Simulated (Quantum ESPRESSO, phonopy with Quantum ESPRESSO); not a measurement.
**KBr (Pm-3m): two roads to the force constants**

Do displaced supercells give the phonons of KBr (Pm-3m) that linear response gives?

Main program and level: Quantum ESPRESSO 7.5; DFT LDA, scalar-relativistic, plane waves, JTH PAW pseudopotentials.

This is a report of a sequence of runs, with most program output left out.

## (1) The structure

The structure is cubic, space group Pm-3m (No. 221). The conventional cell has a = 4.043 Å, b = 4.043 Å, c = 4.043 Å, α = 90.00°, β = 90.00°, γ = 90.00°. Nearest to K lie 8 Br at 3.50 Å. Nearest to Br lie 8 K at 3.50 Å. Farther neighbours and most contacts between anions are not listed.

## (2) A first look

Before anything dear is run, a loose run with smearing shows whether this is a metal and how far the cell is from rest.

Contents of probe.in:

```
&control
   calculation = 'scf'
   prefix = 'x'
   outdir = './tmp'
   pseudo_dir = './pseudo'
   tprnfor = .true.
   tstress = .true.
   verbosity = 'high'
/
&system
   ibrav = 0
   nat = 2
   ntyp = 2
   ecutwfc = 40.0
   ecutrho = 200.0
   occupations = 'smearing'
   smearing = 'gaussian'
   degauss = 0.01
/
&electrons
   conv_thr = 1.0d-07
   mixing_beta = 0.7
   electron_maxstep = 100
/
ATOMIC_SPECIES
 K      39.0983  K.upf
 Br     79.9040  Br.upf
CELL_PARAMETERS angstrom
     4.043499000    0.000000000    0.000000000
     0.000000000    4.043499000    0.000000000
     0.000000000    0.000000000    4.043499000
ATOMIC_POSITIONS crystal
 K      0.000000000   0.000000000   0.000000000
 Br     0.500000000   0.500000000   0.500000000
K_POINTS automatic
 4 4 4 0 0 0
```

Run with:

```console
OMP_NUM_THREADS=1 mpirun -n 4 pw.x -nk 4 -in probe.in > probe.out
```

Elapsed: 2.7 s, on 4 MPI ranks of Intel Xeon 6975P-C (Granite Rapids), shared host.

This step gave:

- volume per atom: 33.06 Å³
- pressure: -2.562 GPa
- gap on the k-mesh: 3.464 eV

A gap of 3.5 eV opens on this mesh, so the crystal is taken as an insulator; the start stands at -2.6 GPa.

## (3) Relaxation

The harmonic expansion starts where the forces on the atoms vanish, and stress shifts the frequencies, so cell and atoms are relaxed with tight thresholds.

Contents of relax.in:

```
&control
   calculation = 'vc-relax'
   prefix = 'x'
   outdir = './tmp'
   pseudo_dir = './pseudo'
   tprnfor = .true.
   tstress = .true.
   forc_conv_thr = 2.0d-05
   etot_conv_thr = 1.0d-07
   nstep = 40
/
&system
   ibrav = 0
   nat = 2
   ntyp = 2
   ecutwfc = 40.0
   ecutrho = 200.0
   occupations = 'fixed'
   nbnd = 10
/
&electrons
   conv_thr = 1.0d-11
   mixing_beta = 0.7
   electron_maxstep = 100
/
&ions
/
&cell
   press_conv_thr = 0.1
/
ATOMIC_SPECIES
 K      39.0983  K.upf
 Br     79.9040  Br.upf
CELL_PARAMETERS angstrom
     4.043499000    0.000000000    0.000000000
     0.000000000    4.043499000    0.000000000
     0.000000000    0.000000000    4.043499000
ATOMIC_POSITIONS crystal
 K      0.000000000   0.000000000   0.000000000
 Br     0.500000000   0.500000000   0.500000000
K_POINTS automatic
 6 6 6 0 0 0
```

Run with:

```console
OMP_NUM_THREADS=1 mpirun -n 4 pw.x -nk 4 -in relax.in > relax.out
```

It took 19 s on 4 MPI ranks.

Relaxation path:

```tsv
step	energy less that of the first step (eV)	largest force (eV/Å)	pressure (GPa)	volume (Å³)
1	0.0000	0.0000	-2.60	66.11
2	-0.0138	0.0000	-2.46	65.24
3	-0.0328	0.0000	-2.24	63.94
4	-0.0572	0.0000	-1.84	62.04
5	-0.0830	0.0000	-1.08	59.25
6	-0.0929	0.0000	0.29	55.65
7	-0.0935	0.0000	-0.03	56.37
8	-0.0935	0.0000	0.00	56.30
9	-0.0935	0.0000	0.00	56.30
10	-0.0927	0.0000	0.01	56.30
```

```tsv
conventional cell, symmetrised	before	after	change
a (Å)	4.043	3.833	-5.2 %
b (Å)	4.043	3.833	-5.2 %
c (Å)	4.043	3.833	-5.2 %
volume (Å³/atom)	33.06	28.15	-14.8 %
```

The relaxed structure:

```cif
data_structure
_symmetry_space_group_name_H-M 'P 1'
_symmetry_Int_Tables_number 1
_cell_length_a 3.8327
_cell_length_b 3.8327
_cell_length_c 3.8327
_cell_angle_alpha 90.000
_cell_angle_beta 90.000
_cell_angle_gamma 90.000
_cell_volume 56.30
loop_
_atom_site_label
_atom_site_type_symbol
_atom_site_fract_x
_atom_site_fract_y
_atom_site_fract_z
_atom_site_occupancy
K1 K 0.00000 0.00000 0.00000 1
Br2 Br 0.50000 0.50000 0.50000 1
```

The last row of the table of steps is pw.x's closing run on a basis chosen anew for the final cell, so its energy can jump.

This step gave:

```yaml
volume_per_atom: 28.15 Å³
pressure: 0.01 GPa
gap_on_the_k_mesh: 4.010 eV
```

The volume changes by -14.8 % from the cell with which this run began.

## (4) Self-consistent run for the response

Perturbation theory inherits every error of the wavefunctions, so the threshold is set near the limit of the arithmetic. With a gap, occupations are fixed, which also allows the response to an electric field.

Contents of scf.in:

```
&control
   calculation = 'scf'
   prefix = 'x'
   outdir = './tmp'
   pseudo_dir = './pseudo'
   tprnfor = .true.
   tstress = .true.
/
&system
   ibrav = 0
   nat = 2
   ntyp = 2
   ecutwfc = 40.0
   ecutrho = 200.0
   occupations = 'fixed'
   nbnd = 10
/
&electrons
   conv_thr = 1.0d-12
   mixing_beta = 0.7
   electron_maxstep = 100
/
ATOMIC_SPECIES
 K      39.0983  K.upf
 Br     79.9040  Br.upf
CELL_PARAMETERS angstrom
     3.832695649    0.000000000    0.000000000
     0.000000000    3.832695649    0.000000000
     0.000000000    0.000000000    3.832695649
ATOMIC_POSITIONS crystal
 K      0.000000000   0.000000000   0.000000000
 Br     0.500000000   0.500000000   0.500000000
K_POINTS automatic
 6 6 6 0 0 0
```

Run with:

```console
OMP_NUM_THREADS=1 mpirun -n 4 pw.x -nk 4 -in scf.in > scf.out
```

Wall time 4.1 s (4 MPI ranks).

The cell stands at 0.01 GPa, close enough for phonons.

## (5) Linear response on the mesh

Linear response treats each wavevector in the unit cell, with no supercell; the 2×2×2 mesh fixes the range of the force constants to be had.

Contents of ph.in:

```
phonons
&inputph
   prefix = 'x'
   outdir = './tmp'
   fildyn = 'x.dyn'
   tr2_ph = 1.0d-18
   epsil = .true.
   ldisp = .true.
   nq1 = 2
   nq2 = 2
   nq3 = 2
/
```

Run with:

```console
OMP_NUM_THREADS=1 mpirun -n 4 ph.x -nk 4 -in ph.in > ph.out
```

It took 97 s on 4 MPI ranks; 6.4 min of CPU time.

This step gave:

```
miss of the charge sum rule                                        : 0.007100 e
largest acoustic frequency at the zone centre before the sum rule  : 1.49 cm⁻¹
highest optical zone-centre mode (no LO-TO term)                   : 106.3 cm⁻¹
lowest optical zone-centre mode                                    : 106.3 cm⁻¹
mean high-frequency dielectric constant                            : 3.147
largest Born charge in size (third of the trace)                   : 1.203 e
lowest mode on the q mesh (acoustic ones at the zone centre apart) : 49.35 cm⁻¹
```

Frequencies (cm⁻¹) at each irreducible wavevector; negative means imaginary. Frequencies by wavevector:

```tsv
q (fractions)	star	mode 1	mode 2	mode 3	mode 4	mode 5	mode 6
0 0 0	1	1.49	1.49	1.49	106.3	106.3	106.3
0 0 -0.5	3	57.79	57.79	81.49	81.49	110.6	157
0 -0.5 -0.5	3	49.35	76.23	85.53	85.53	130.3	130.3
-0.5 -0.5 -0.5	1	96.48	96.48	96.48	117.7	117.7	117.7
```

Born charge (rows field, columns displacement), before the sum rule (e), principal values of the symmetric part by kind of site:

```tsv
atom	atoms with these values	low	middle	high	mean
K1	1	1.20	1.20	1.20	1.20
Br2	1	-1.20	-1.20	-1.20	-1.20
```

In full for Br2:

```
-1.20  0.00  0.00
 0.00 -1.20  0.00
 0.00  0.00 -1.20
```

High-frequency dielectric tensor:

```
3.15 0.00 0.00
0.00 3.15 0.00
0.00 0.00 3.15
```

The acoustic modes at Γ come out as far as 1.5 cm⁻¹ from zero, where they should vanish, a small numerical error; the Born charges miss their sum rule by 0.0071 e, which is good.

## (6) Force constants in real space

The dynamical matrices of the mesh are Fourier-transformed to force constants in real space, after the long-range dipole part is taken out.

Contents of q2r.in:

```
&input
   fildyn = 'x.dyn'
   zasr = 'crystal'
   flfrc = 'x.fc'
/
```

Run with:

```console
q2r.x < q2r.in > q2r.out
```

The job ended after 0.69 s (1 thread).

## (7) Interpolated phonon bands

From the force constants any wavevector is cheap; points of the mesh come back as solved, but for the sum rule and, in polar crystals, the LO-TO term at Γ; the rest is interpolation.

Contents of matdyn.in:

```
&input
   asr = 'crystal'
   flfrc = 'x.fc'
   flfrq = 'x.freq'
   flvec = 'x.modes'
   q_in_band_form = .true.
   q_in_cryst_coord = .true.
/
8
  0.0000000   0.0000000   0.0000000  12  ! GAMMA
  0.0000000   0.5000000   0.0000000  12  ! X
  0.5000000   0.5000000   0.0000000  12  ! M
  0.0000000   0.0000000   0.0000000  12  ! GAMMA
  0.5000000   0.5000000   0.5000000  12  ! R
  0.0000000   0.5000000   0.0000000   1  ! X
  0.5000000   0.5000000   0.5000000  12  ! R
  0.5000000   0.5000000   0.0000000   1  ! M
```

Run with:

```console
matdyn.x -in matdyn.in > matdyn.out
```

Elapsed: 0.7 s, on 1 thread.

This step gave:

```yaml
lowest_frequency_on_the_path: 0 cm⁻¹
```

Matdyn.x, sum rule crystal. Phonon branches along the path, in cm⁻¹:

```tsv
point	branch 1	branch 2	branch 3	branch 4	branch 5	branch 6
Γ	0	0	0	106	106	163
halfway	34	34	74	97	97	162
X	58	58	82	82	111	157
halfway	54	79	79	92	115	141
M	49	76	86	86	130	130
halfway	42	60	88	90	122	138
Γ	0	0	0	106	106	163
halfway	66	66	91	112	112	124
R	96	96	96	118	118	118
halfway	77	77	89	98	115	132
X	58	58	82	82	111	157
jump to R	96	96	96	118	118	118
halfway	77	89	89	99	125	125
M	49	76	86	86	130	130
```

All branches are real along the path.

## (8) Density of states

Sums over the zone need many more wavevectors than were solved, so the interpolation is sampled on a dense mesh.

Contents of matdyn.in:

```
&input
   asr = 'crystal'
   flfrc = 'x.fc'
   dos = .true.
   fldos = 'x.dos'
   nk1 = 12
   nk2 = 12
   nk3 = 12
   deltaE = 1.0
/
```

Run with:

```console
matdyn.x -in matdyn.in > matdyn.out
```

Elapsed: 1.3 s, on 1 thread.

Read from the output:

```yaml
share_of_modes_beyond_3i_cm_minus1_on_the_dense_interpolated_mesh: 0
zero_point_energy_per_atom: 17.36 meV
heat_capacity_at_300_k: 24.49 J/(mol atoms K)
vibrational_entropy_at_300_k: 46.67 J/(mol atoms K)
```

The phonon density of states has structure finer than the step of the table below, so its rows give means over 5 cm⁻¹, whole bins alone (the curve runs from 0 to 163 cm⁻¹). Peaks (cm⁻¹: height): total 54.0: 0.0616, 90.0: 0.167, 95.0: 0.104, 119.0: 0.0757; Br 54.0: 0.0546, 90.0: 0.105, 95.0: 0.0635, 110.0: 0.0260; K 89.0: 0.0640, 108.0: 0.0371, 119.0: 0.0579, 123.0: 0.0506.

Tetrahedra. The phonon density of states by wavenumber; means over each step; values in 1/cm⁻¹/cell:

```tsv
wavenumber (cm⁻¹)	total	Br	K
5	1.2e-4	8.5e-5	3.9e-5
10	4.9e-4	3.3e-4	1.6e-4
15	0.00141	9.6e-4	4.5e-4
20	0.00263	0.00180	8.3e-4
25	0.00473	0.00327	0.00146
30	0.00752	0.00526	0.00225
35	0.0109	0.00779	0.00315
40	0.0154	0.0112	0.00414
45	0.0220	0.0167	0.00536
50	0.0399	0.0332	0.00667
55	0.0572	0.0505	0.00672
60	0.0456	0.0398	0.00579
65	0.0410	0.0355	0.00549
70	0.0390	0.0333	0.00571
75	0.0441	0.0347	0.00943
80	0.0656	0.0370	0.0286
85	0.101	0.0494	0.0521
90	0.134	0.0783	0.0555
95	0.0885	0.0506	0.0379
100	0.0458	0.0138	0.0320
105	0.0459	0.0150	0.0309
110	0.0529	0.0211	0.0318
115	0.0500	0.0146	0.0354
120	0.0598	0.0135	0.0463
125	0.0573	0.00990	0.0474
130	0.0501	0.00688	0.0432
135	0.0290	0.00251	0.0265
140	0.0227	0.00207	0.0206
145	0.0205	0.00227	0.0182
150	0.0191	0.00253	0.0166
155	0.0176	0.00283	0.0148
160	0.00694	0.00179	0.00515
```

Harmonic thermodynamic functions per atom, summed over the density of states scaled to three modes an atom; melting is ignored. Thermodynamic functions:

```tsv
T (K)	F_vib (meV/atom)	S (J/mol-atom/K)	C_V (J/mol-atom/K)
0	17.36	0	0
50	15.97	8.336	14.28
100	8.22	20.97	21.31
200	-22.54	36.84	23.95
300	-66.13	46.67	24.49
400	-118.3	53.75	24.69
500	-177	59.27	24.78
600	-240.8	63.79	24.83
700	-309	67.62	24.86
800	-380.8	70.94	24.88
900	-455.9	73.87	24.89
1000	-533.9	76.5	24.9
```

At 300 K the heat capacity has reached 98 % of the Dulong-Petit value.

## (9) Zone-centre analysis

A rigid shift of the crystal must cost nothing, but grids and finite bases break this; the acoustic sum rule is imposed before the matrix is diagonalised again. With Born charges the intensities follow, and the static dielectric tensor.

Contents of dynmat.in:

```
&input
   fildyn = 'x.dyn1'
   asr = 'simple'
   fileig = 'dynmat.eig'
   lperm = .true.
/
```

Run with:

```console
dynmat.x -in dynmat.in > dynmat.out
```

The job ended after 0.66 s (1 thread).

This step gave:

| Property | Result |
| --- | --- |
| mean static dielectric constant | 7.390 |

Unit eigenvectors of the mass-weighted matrix after the sum rule; no LO-TO term. The modes at Γ (shares of kinetic energy by element, %):

```tsv
mode	frequency (cm⁻¹)	symmetry	K %	Br %
1	0.0	acoustic	33	67
2	0.0	acoustic	33	67
3	0.0	acoustic	33	67
4	106.3	T1u	67	33
5	106.3	T1u	67	33
6	106.3	T1u	67	33
```

Displacements in mode 4 (106.3 cm⁻¹), the largest set to 1:
```
K1   0.00  0.00  1.00
Br2  0.00  0.00 -0.49
```

Degenerate modes summed, no LO-TO term. Lines of the infrared spectrum (strongest = 100):

```tsv
position (cm⁻¹)	lines merged	label	IR intensity, relative
106	3	T1u	100
```

Static dielectric tensor (ions relaxed, fixed cell):

```
7.39 0.00 0.00
0.00 7.39 0.00
0.00 0.00 7.39
```

The rule moves no optical mode by more than 0.1 cm⁻¹.

## (10) Sum rules set otherwise: a sum rule for molecules or wires on a crystal

This rule also removes rotations, which suits wires and not a crystal; it is tried to see the harm.

Contents of dynmat.in:

```
&input
   fildyn = 'x.dyn1'
   asr = 'one-dim'
   fileig = 'dynmat.eig'
   lperm = .true.
/
```

Run with:

```console
dynmat.x -in dynmat.in > dynmat.out
```

The job ended after 0.65 s (1 thread).

The program raised no error, yet the settings are not those of a careful run.

The fault: a sum rule for molecules or wires on a crystal; 1 optical mode is projected out to zero frequency, as if it were a rotation, and the static dielectric tensor is spoilt.

For a crystal the rule has to be 'simple' or 'crystal'.

Zone-centre frequencies as printed; negative means imaginary. Modes:

```tsv
mode	frequency (cm⁻¹)
1	0
2	0
3	0
4	0
5	106.3
6	106.3
```

## (11) Modes along a direction of q (1 0 0)

A longitudinal polar mode sets up a macroscopic field that stiffens it; the term hangs on the direction from which q goes to zero.

Contents of dynmat.in:

```
&input
   fildyn = 'x.dyn1'
   asr = 'simple'
   fileig = 'dynmat.eig'
   q(1) = 1.0
   q(2) = 0.0
   q(3) = 0.0
/
```

Run with:

```console
dynmat.x -in dynmat.in > dynmat.out
```

Wall time 0.66 s (1 thread).

This step gave:

- highest mode moved by the LO-TO term: 162.8 cm⁻¹

Zone-centre frequencies as printed; negative means imaginary. Modes:

```tsv
mode	frequency (cm⁻¹)
1	0
2	0
3	0
4	106.3
5	106.3
6	162.8
```

The field moves one mode, from 106 to 163 cm⁻¹; the others stay.

## (12) The dispersion under another sum rule (asr all)

The sum rule corrects the force constants themselves, so it can shift branches at any wavevector, low ones most.

Contents of matdyn.in:

```
&input
   asr = 'all'
   flfrc = 'x.fc'
   flfrq = 'x.freq'
   flvec = 'x.modes'
   q_in_band_form = .true.
   q_in_cryst_coord = .true.
/
8
  0.0000000   0.0000000   0.0000000   8  ! GAMMA
  0.0000000   0.5000000   0.0000000   8  ! X
  0.5000000   0.5000000   0.0000000   8  ! M
  0.0000000   0.0000000   0.0000000   8  ! GAMMA
  0.5000000   0.5000000   0.5000000   8  ! R
  0.0000000   0.5000000   0.0000000   1  ! X
  0.5000000   0.5000000   0.5000000   8  ! R
  0.5000000   0.5000000   0.0000000   1  ! M
```

Run with:

```console
matdyn.x -in matdyn.in > matdyn.out
```

Elapsed: 0.69 s, on 1 thread.

At the labelled points the branches move by no more than 0.1 cm⁻¹. The log warns that this rule wants the long-range part of the force constants stored apart (write_lr, read_lr) in a polar crystal, which was not done.

## (13) A changed mass

Force constants don't depend on the masses, so an isotope effect costs no new response.

Contents of matdyn.in:

```
&input
   asr = 'crystal'
   flfrc = 'x.fc'
   flfrq = 'x.freq'
   flvec = 'x.modes'
   q_in_band_form = .true.
   q_in_cryst_coord = .true.
   amass(1) = 78.197
   amass(2) = 79.904
/
8
  0.0000000   0.0000000   0.0000000   8  ! GAMMA
  0.0000000   0.5000000   0.0000000   8  ! X
  0.5000000   0.5000000   0.0000000   8  ! M
  0.0000000   0.0000000   0.0000000   8  ! GAMMA
  0.5000000   0.5000000   0.5000000   8  ! R
  0.0000000   0.5000000   0.0000000   1  ! X
  0.5000000   0.5000000   0.5000000   8  ! R
  0.5000000   0.5000000   0.0000000   1  ! M
```

Run with:

```console
matdyn.x -in matdyn.in > matdyn.out
```

It took 0.7 s on 1 thread.

Matdyn.x, sum rule crystal. The phonon branches at the labelled points (cm⁻¹):

```tsv
point	branch 1	branch 2	branch 3	branch 4	branch 5	branch 6
Γ	0	0	0	87	87	133
halfway	30	30	66	79	79	129
X	58	58	58	58	111	111
halfway	54	56	70	77	102	107
M	49	54	72	72	109	109
halfway	37	52	72	79	99	109
Γ	0	0	0	87	87	133
halfway	57	57	84	91	91	94
R	83	83	83	96	96	96
halfway	69	70	73	77	98	104
X	58	58	58	58	111	111
jump to R	83	83	83	96	96	96
halfway	70	76	76	77	104	104
M	49	54	72	72	109	109
```

The top of the path falls from 163 to 133 cm⁻¹, a ratio of 0.82; a mode of that atom alone would give 0.71.

## (14) Forces on displaced supercells

Forces on all atoms of a supercell with one atom moved give a row of the force constants; symmetry keeps the number of cells small.

phonopy's generate_displacements, with the cell and distance of the script printed below, gave the displaced supercells; each was written as a pw.x input.

Contents of disp-001.in:

```
&control
   calculation = 'scf'
   prefix = 'x'
   outdir = './tmp'
   pseudo_dir = './pseudo'
   tprnfor = .true.
/
&system
   ibrav = 0
   nat = 16
   ntyp = 2
   ecutwfc = 40.0
   ecutrho = 200.0
   occupations = 'fixed'
   nbnd = 66
/
&electrons
   conv_thr = 1.0d-10
   mixing_beta = 0.7
   electron_maxstep = 100
/
ATOMIC_SPECIES
 K      39.0983  K.upf
 Br     79.9040  Br.upf
CELL_PARAMETERS angstrom
     7.665391298    0.000000000    0.000000000
     0.000000000    7.665391298    0.000000000
     0.000000000    0.000000000    7.665391298
ATOMIC_POSITIONS crystal
 K      0.003913695   0.000000000   0.000000000
 K      0.500000000   0.000000000   0.000000000
 K      0.000000000   0.500000000   0.000000000
 K      0.500000000   0.500000000   0.000000000
 K      0.000000000   0.000000000   0.500000000
 K      0.500000000   0.000000000   0.500000000
 K      0.000000000   0.500000000   0.500000000
 K      0.500000000   0.500000000   0.500000000
 Br     0.250000000   0.250000000   0.250000000
 Br     0.750000000   0.250000000   0.250000000
 Br     0.250000000   0.750000000   0.250000000
 Br     0.750000000   0.750000000   0.250000000
 Br     0.250000000   0.250000000   0.750000000
 Br     0.750000000   0.250000000   0.750000000
 Br     0.250000000   0.750000000   0.750000000
 Br     0.750000000   0.750000000   0.750000000
K_POINTS automatic
 3 3 3 0 0 0
```

Run with:

```console
OMP_NUM_THREADS=1 pw.x -in disp-001.in > disp-001.out
```

Wall time 2 min (1 thread).

## (15) Displaced cells

disp-002.in, as its differences from disp-001.in of step 14:

```diff
@@ -29,3 +29,3 @@
 ATOMIC_POSITIONS crystal
- K      0.003913695   0.000000000   0.000000000
+ K      0.000000000   0.000000000   0.000000000
  K      0.500000000   0.000000000   0.000000000
@@ -37,3 +37,3 @@
  K      0.500000000   0.500000000   0.500000000
- Br     0.250000000   0.250000000   0.250000000
+ Br     0.253913695   0.250000000   0.250000000
  Br     0.750000000   0.250000000   0.250000000
```

Run with:

```console
OMP_NUM_THREADS=1 pw.x -in disp-002.in > disp-002.out
```

Wall time 2 min (1 thread).

(Part 1 of 2 ends here.)

[Host names and launcher messages were left out of these logs when they were recorded.]

[Logs are printed without paths, hosts, clocks, repeated set-up lines and the standing remarks that a program may print on its own settings, such as how far it seeks lower states.]

[Hosts, paths, dates, database ids (printed as entryN), source tags and the programs' standing remarks are cut or masked in the printed files.]
